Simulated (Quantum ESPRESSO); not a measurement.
# CrTe4Au: parallel and opposed starts, part 2 of 3

Does CrTe4Au prefer parallel or opposed moments?

Quantum ESPRESSO 7.5; PBE with U = 3.5 eV on Cr d (ortho-atomic projectors); plane waves with GBRV 1.5 PBE potentials, no spin-orbit coupling.

So far, absolute magnetization (μB): step 2 (run 1, typed as ferro +) 4.64.

**3. Run 2 (antiferro q=(0,1/2,0) +−)**

This order needs a doubled cell of 12 atoms. The wavevector q is in fractions of the reciprocal vectors of the crystal's primitive cell, as the cells of these inputs are built from it; moments change sign between cells as cos(2π q·R).

pw.in

```
&CONTROL
  calculation = 'scf'
  prefix = 'pwscf'
  outdir = './tmp'
  pseudo_dir = './pseudo'
  disk_io = 'nowf'
/
&SYSTEM
  ibrav = 0
  celldm(1) = 8
  nat = 12
  ntyp = 4
  ecutwfc = 40
  ecutrho = 280
  nbnd = 64
  occupations = 'smearing'
  smearing = 'fd'
  degauss = 0.00367493
  nspin = 2
  starting_magnetization(1) = 0.2143
  starting_magnetization(2) = -0.2143
  starting_magnetization(3) = 0
  starting_magnetization(4) = 0
/
&ELECTRONS
  conv_thr = 2.4d-08
  electron_maxstep = 150
  mixing_beta = 0.3
/
ATOMIC_SPECIES
Cr1    51.9961 cr_pbe_v1.5.uspp.F.UPF
Cr2    51.9961 cr_pbe_v1.5.uspp.F.UPF
Te    127.6000 te_pbe_v1.uspp.F.UPF
Au    196.9666 au_pbe_v1.uspp.F.UPF
CELL_PARAMETERS alat
   1.3246741965302    0.0000000000000    0.0000000000000
   0.0000000000000    1.9093995011157    0.0000000000000
  -0.0342224332688    0.0000000000000    1.7885509807243
ATOMIC_POSITIONS crystal
Cr1     0.0000000000    0.2500000000    0.5000000000
Cr2     0.0000000000    0.7500000000    0.5000000000
Te      0.7851446900    0.2500000000    0.1699953700
Te      0.7851446900    0.7500000000    0.1699953700
Te      0.7026852700    0.0000000000    0.6160597400
Te      0.7026852700    0.5000000000    0.6160597400
Te      0.2148553100    0.2500000000    0.8300046300
Te      0.2148553100    0.7500000000    0.8300046300
Te      0.2973147300    0.0000000000    0.3839402600
Te      0.2973147300    0.5000000000    0.3839402600
Au      0.0000000000    0.0000000000    0.0000000000
Au      0.0000000000    0.5000000000    0.0000000000
K_POINTS automatic
6 4 4 0 0 0
HUBBARD {ortho-atomic}
U Cr1-3d 3.5000
U Cr2-3d 3.5000
```

On the command line:

```console
OMP_NUM_THREADS=1 mpirun -n 4 pw.x -nk 4 -in pw.in > pw.out
```

Output:

```text
[banner, memory and clock lines left out]
Program PWSCF v.7.5 starts

     Message from routine setup:
     using ibrav=0 with symmetry is DISCOURAGED, use correct ibrav instead

     bravais-lattice index     =            0
     lattice parameter (alat)  =       8.0000  a.u.
     unit-cell volume          =    2316.2059 (a.u.)^3
     number of atoms/cell      =           12
     number of atomic types    =            4
     number of electrons       =        98.00
     number of Kohn-Sham states=           64
     kinetic-energy cutoff     =      40.0000  Ry
     charge density cutoff     =     280.0000  Ry
     scf convergence threshold =      2.4E-08
     mixing beta               =       0.3000
     number of iterations used =            8  plain     mixing
     Exchange-correlation= SLA  PW   PBE  PBE
                           (   1   4   3   4   0   0   0)
     Hubbard projectors: ortho-atomic
     Hubbard parameters of DFT+U (Dudarev formulation) in eV:
     U(Cr1-3d) =  3.5000
     U(Cr2-3d) =  3.5000

     Internal variables: lda_plus_u =T, lda_plus_u_kind = 0

     Internal variables: orbital_resolved =F, hub_pot_fix =F, apply_U = F

     celldm(1)=   8.000000  celldm(2)=   0.000000  celldm(3)=   0.000000
     celldm(4)=   0.000000  celldm(5)=   0.000000  celldm(6)=   0.000000

     crystal axes: (cart. coord. in units of alat)
               a(1) = (   1.324674   0.000000   0.000000 )
               a(2) = (   0.000000   1.909400   0.000000 )
               a(3) = (  -0.034222   0.000000   1.788551 )

     reciprocal axes: (cart. coord. in units 2 pi/alat)
               b(1) = (  0.754903 -0.000000  0.014444 )
               b(2) = (  0.000000  0.523725 -0.000000 )
               b(3) = (  0.000000  0.000000  0.559112 )

     PseudoPot. # 1 for Cr read from file:
     cr_pbe_v1.5.uspp.F.UPF
     Pseudo is Ultrasoft + core correction, Zval = 14.0

     PseudoPot. # 2 for Cr read from file:
     cr_pbe_v1.5.uspp.F.UPF
     Pseudo is Ultrasoft + core correction, Zval = 14.0

     PseudoPot. # 3 for Te read from file:
     te_pbe_v1.uspp.F.UPF
     Pseudo is Ultrasoft + core correction, Zval =  6.0

     PseudoPot. # 4 for Au read from file:
     au_pbe_v1.uspp.F.UPF
     Pseudo is Ultrasoft + core correction, Zval = 11.0

     atomic species   valence    mass     pseudopotential
     Cr1              14.00    51.99610     Cr( 1.00)
     Cr2              14.00    51.99610     Cr( 1.00)
     Te                6.00   127.60000     Te( 1.00)
     Au               11.00   196.96660     Au( 1.00)

     Starting magnetic structure
     atomic species   magnetization
     Cr1             0.214
     Cr2            -0.214
     Te              0.000
     Au              0.000

      4 Sym. Ops., with inversion, found ( 2 have fractional translation)

   Cartesian axes

     site n.     atom                  positions (alat units)
         1        Cr1    tau(   1) = (  -0.0171112   0.4773499   0.8942755  )
         2        Cr2    tau(   2) = (  -0.0171112   1.4320496   0.8942755  )
         3        Te     tau(   3) = (   1.0342433   0.4773499   0.3040454  )
         4        Te     tau(   4) = (   1.0342433   1.4320496   0.3040454  )
         5        Te     tau(   5) = (   0.9097460   0.0000000   1.1018543  )
         6        Te     tau(   6) = (   0.9097460   0.9546998   1.1018543  )
         7        Te     tau(   7) = (   0.2562085   0.4773499   1.4845056  )
         8        Te     tau(   8) = (   0.2562085   1.4320496   1.4845056  )
         9        Te     tau(   9) = (   0.3807058   0.0000000   0.6866967  )
        10        Te     tau(  10) = (   0.3807058   0.9546998   0.6866967  )
        11        Au     tau(  11) = (   0.0000000   0.0000000   0.0000000  )
        12        Au     tau(  12) = (   0.0000000   0.9546998   0.0000000  )

     number of k points=    42  Fermi-Dirac smearing, width (Ry)=  0.0037
                       cart. coord. in units 2pi/alat
        k(    1) = (   0.0000000   0.0000000   0.0000000), wk =   0.0104167
        k(    2) = (   0.0000000   0.0000000   0.1397780), wk =   0.0208333
        k(    3) = (   0.0000000   0.0000000  -0.2795559), wk =   0.0104167
        k(    4) = (   0.0000000   0.1309312   0.0000000), wk =   0.0208333
        k(    5) = (   0.0000000   0.1309312   0.1397780), wk =   0.0416667
        [... 37 further k-points ...]

     Dense  grid:   183239 G-vectors     FFT dimensions: (  60,  90,  80)

     Smooth grid:    79193 G-vectors     FFT dimensions: (  45,  64,  60)

     Generating pointlists ...
     new r_m :   0.2683 (alat units)  2.1465 (a.u.) for type    1
     new r_m :   0.2683 (alat units)  2.1465 (a.u.) for type    2
     new r_m :   0.2624 (alat units)  2.0992 (a.u.) for type    3
     new r_m :   0.2624 (alat units)  2.0992 (a.u.) for type    4

     Initial potential from superposition of free atoms

     starting charge      95.9980, renormalised to      98.0000

     negative rho (up, down):  1.640E-03 1.640E-03

     STARTING HUBBARD OCCUPATIONS:

     =================== HUBBARD OCCUPATIONS ===================
     ------------------------ ATOM    1 ------------------------
     Tr[ns(  1)] (up, down, total) =   3.40000  0.00000  3.40000
     Atomic magnetic moment for atom   1 =   3.40000
     [... lines left out ...]
     ------------------------ ATOM    2 ------------------------
     Tr[ns(  2)] (up, down, total) =   0.00000  3.40000  3.40000
     Atomic magnetic moment for atom   2 =  -3.40000
     [... lines left out ...]
     Number of occupied Hubbard levels =    6.8000

     Atomic wfc used for Hubbard projectors are orthogonalized

     Starting wfcs are   70 randomized atomic wfcs

     Self-consistent Calculation

     iteration #  1     ecut=    40.00 Ry     beta= 0.30
     Davidson diagonalization with overlap
     ethr =  1.00E-02,  avg # of iterations =  4.6

     =================== HUBBARD OCCUPATIONS ===================
     ------------------------ ATOM    1 ------------------------
     Tr[ns(  1)] (up, down, total) =   4.89700  3.25962  8.15663
     Atomic magnetic moment for atom   1 =   1.63738
     [... lines left out ...]
     ------------------------ ATOM    2 ------------------------
     Tr[ns(  2)] (up, down, total) =   3.25956  4.89701  8.15658
     Atomic magnetic moment for atom   2 =  -1.63745
     [... lines left out ...]
     Number of occupied Hubbard levels =   16.3132

     negative rho (up, down):  2.735E-04 2.735E-04

     total energy              =    -771.57385333 Ry
     estimated scf accuracy    <      48.36503939 Ry

     total magnetization       =    -0.00 Bohr mag/cell
     absolute magnetization    =     4.14 Bohr mag/cell

     iteration #  2     ecut=    40.00 Ry     beta= 0.30
     Davidson diagonalization with overlap
     ethr =  1.00E-02,  avg # of iterations =  4.2

     negative rho (up, down):  6.649E-04 6.649E-04

     total energy              =    -789.76334381 Ry
     estimated scf accuracy    <      89.59335488 Ry

     total magnetization       =     0.01 Bohr mag/cell
     absolute magnetization    =     0.30 Bohr mag/cell

     [... further iterations left out ...]

     iteration # 24     ecut=    40.00 Ry     beta= 0.30
     Davidson diagonalization with overlap
     ethr =  1.31E-10,  avg # of iterations =  3.1

     negative rho (up, down):  3.874E-03 3.872E-03

     total energy              =    -792.80427960 Ry
     estimated scf accuracy    <       0.00000006 Ry

     total magnetization       =    -0.00 Bohr mag/cell
     absolute magnetization    =     9.14 Bohr mag/cell

     iteration # 25     ecut=    40.00 Ry     beta= 0.30
     Davidson diagonalization with overlap
     ethr =  5.74E-11,  avg # of iterations =  2.0

     negative rho (up, down):  3.873E-03 3.873E-03

     Magnetic moment per site  (integrated on atomic sphere of radius R)
     atom   1 (R=0.268)  charge= 12.5159  magn=  3.5052
     atom   2 (R=0.268)  charge= 12.5159  magn= -3.5055
     atom   3 (R=0.262)  charge=  3.0929  magn= -0.1014
     atom   4 (R=0.262)  charge=  3.0929  magn=  0.1014
     atom   5 (R=0.262)  charge=  3.0963  magn=  0.0001
     atom   6 (R=0.262)  charge=  3.0963  magn=  0.0001
     atom   7 (R=0.262)  charge=  3.0929  magn= -0.1014
     atom   8 (R=0.262)  charge=  3.0929  magn=  0.1014
     atom   9 (R=0.262)  charge=  3.0963  magn=  0.0001
     atom  10 (R=0.262)  charge=  3.0963  magn=  0.0001
     atom  11 (R=0.262)  charge=  8.8629  magn= -0.0000
     atom  12 (R=0.262)  charge=  8.8629  magn= -0.0000

     End of self-consistent calculation

     =================== HUBBARD OCCUPATIONS ===================
     ------------------------ ATOM    1 ------------------------
     Tr[ns(  1)] (up, down, total) =   4.16111  0.35959  4.52070
     Atomic magnetic moment for atom   1 =   3.80152
     [... lines left out ...]
     ------------------------ ATOM    2 ------------------------
     Tr[ns(  2)] (up, down, total) =   0.35943  4.16128  4.52070
     Atomic magnetic moment for atom   2 =  -3.80185
     [... lines left out ...]
     Number of occupied Hubbard levels =    9.0414

     [... lines left out ...]
     the Fermi energy is     7.4293 ev

!    total energy              =    -792.80427963 Ry
     estimated scf accuracy    <       0.00000002 Ry
     smearing contrib. (-TS)   =      -0.00111824 Ry
     internal energy E=F+TS    =    -792.80316139 Ry

     The total energy is F=E-TS. E is the sum of the following terms:
     one-electron contribution =    -329.50300468 Ry
     hartree contribution      =     214.37514931 Ry
     xc contribution           =    -285.18478087 Ry
     ewald contribution        =    -392.71683638 Ry
     Hubbard energy            =       0.22631123 Ry

     total magnetization       =    -0.00 Bohr mag/cell
     absolute magnetization    =     9.14 Bohr mag/cell

     convergence has been achieved in  25 iterations
```

Wall time 13 min (4 MPI ranks of Intel Xeon at 2.70GHz, shared host); peak memory 2.8 GiB; 53 min of CPU time.

Spin moment in the atom's sphere by atom:

```tsv
atom	spin moment in the atom's sphere (μB)
Cr1	3.51
Cr2	-3.51
Te3	-0.10
Te4	0.10
Te5	0.00
Te6	0.00
Te7	-0.10
Te8	0.10
Te9	0.00
Te10	0.00
Au11	0.00
Au12	0.00
```

Numbers from this step:

- smearing term TS: 0.01521 eV
- magnetization: 0 μB
- absolute magnetization: 9.138 μB
- final state: antiferromagnetic

Spin density in the bc plane at fractional x = 0.000, with atoms of Cr and Au within 0.2 Å of it.

Values in e/Å³, 11 rows by 16 columns, each cell a mean:
```
 0.0  0.0  0.0  0.0  0.0  0.0  0.0  0.0  0.0  0.0  0.0  0.0  0.0  0.0  0.0  0.0
 0.0  0.0  0.0  0.0  0.0  0.0  0.0  0.0  0.0  0.0  0.0  0.0  0.0  0.0  0.0  0.0
 0.0  0.0  0.0  0.0  0.0  0.0  0.0  0.0  0.0  0.0  0.0  0.0  0.0  0.0  0.0  0.0
 0.0  0.0  0.0  0.1  0.1  0.0  0.0  0.0  0.0  0.0  0.0 -0.1 -0.1  0.0  0.0  0.0
 0.0  0.0  0.2  0.9  1.2  0.4  0.1  0.0  0.0  0.0 -0.2 -0.9 -1.2 -0.4 -0.1  0.0
 0.0  0.1  0.4  2.7  3.4  0.8  0.1  0.0  0.0  0.0 -0.4 -2.7 -3.4 -0.9 -0.1  0.0
 0.0  0.0  0.1  0.4  0.5  0.2  0.0  0.0  0.0  0.0 -0.1 -0.4 -0.5 -0.2  0.0  0.0
 0.0  0.0  0.0  0.0  0.0  0.0  0.0  0.0  0.0  0.0  0.0  0.0  0.0  0.0  0.0  0.0
 0.0  0.0  0.0  0.0  0.0  0.0  0.0  0.0  0.0  0.0  0.0  0.0  0.0  0.0  0.0  0.0
 0.0  0.0  0.0  0.0  0.0  0.0  0.0  0.0  0.0  0.0  0.0  0.0  0.0  0.0  0.0  0.0
 0.0  0.0  0.0  0.0  0.0  0.0  0.0  0.0  0.0  0.0  0.0  0.0  0.0  0.0  0.0  0.0
```
Columns run along b (8.1 Å), rows up along c (7.6 Å). Atoms in or near the plane, at fractional coordinates: Cr at (0.25, 0.50), Cr at (0.75, 0.50), Au at (0.00, 0.00), Au at (0.50, 0.00).

Valence density in the bc plane at fractional x = 0.000, with atoms of Cr and Au within 0.2 Å of it. It is the smooth field of the valence electrons, not physical close to the nuclei.

Ten steps, logarithmic in the rise over the least value, from '_' (0 e/Å³) to '@' (13 e/Å³), each cell a mean:
```
##**++::........::++**####**==::......::--**##
**++--::........::--++**++==--::......::--==**
==--::............::------::::..........::::--
..........::::....................::..........
______....::::....____________....::....______
________........______________..........______
________........______________..........______
______..::::::::..____________..::--::..______
____..::==##**==::..________..--**##**--..____
____..--##@@@@##--..______..::++@@@@@@++::..__
____..--%%@@@@%%==..______..::**@@@@@@**::..__
____..::**%%%%**::..________..==##@@%%==..____
______..--====--..__________..::--==--::..____
________........______________....::....______
________........______________..........______
______............____________..........______
____......::::......________......::......____
::::......::::......::::::::......::......::::
++==--::........::--==++++--::::......::::--++
****==::........::==******++--::......::--++**
####++--........--++**####**==::......::==**##
```
Columns run along b (8.1 Å), rows up along c (7.6 Å). Atoms in or near the plane, at fractional coordinates: Cr at (0.25, 0.50), Cr at (0.75, 0.50), Au at (0.00, 0.00), Au at (0.50, 0.00).

(Continued in part 3 of 3.)

[Logs and program files are shortened in this print: banners, set-up blocks, solver, clock and traceback lines can be left out without a mark of their own.]

[Logs are printed without paths, hosts, clocks, repeated set-up lines and the standing remarks that a program may print on its own settings, such as how far it seeks lower states.]

[Hosts, paths, dates, database ids (printed as entryN), source tags and the programs' standing remarks are cut or masked in the printed files.]

[Where a cell is said to come from a database of computed structures, the database is the Materials Project.]
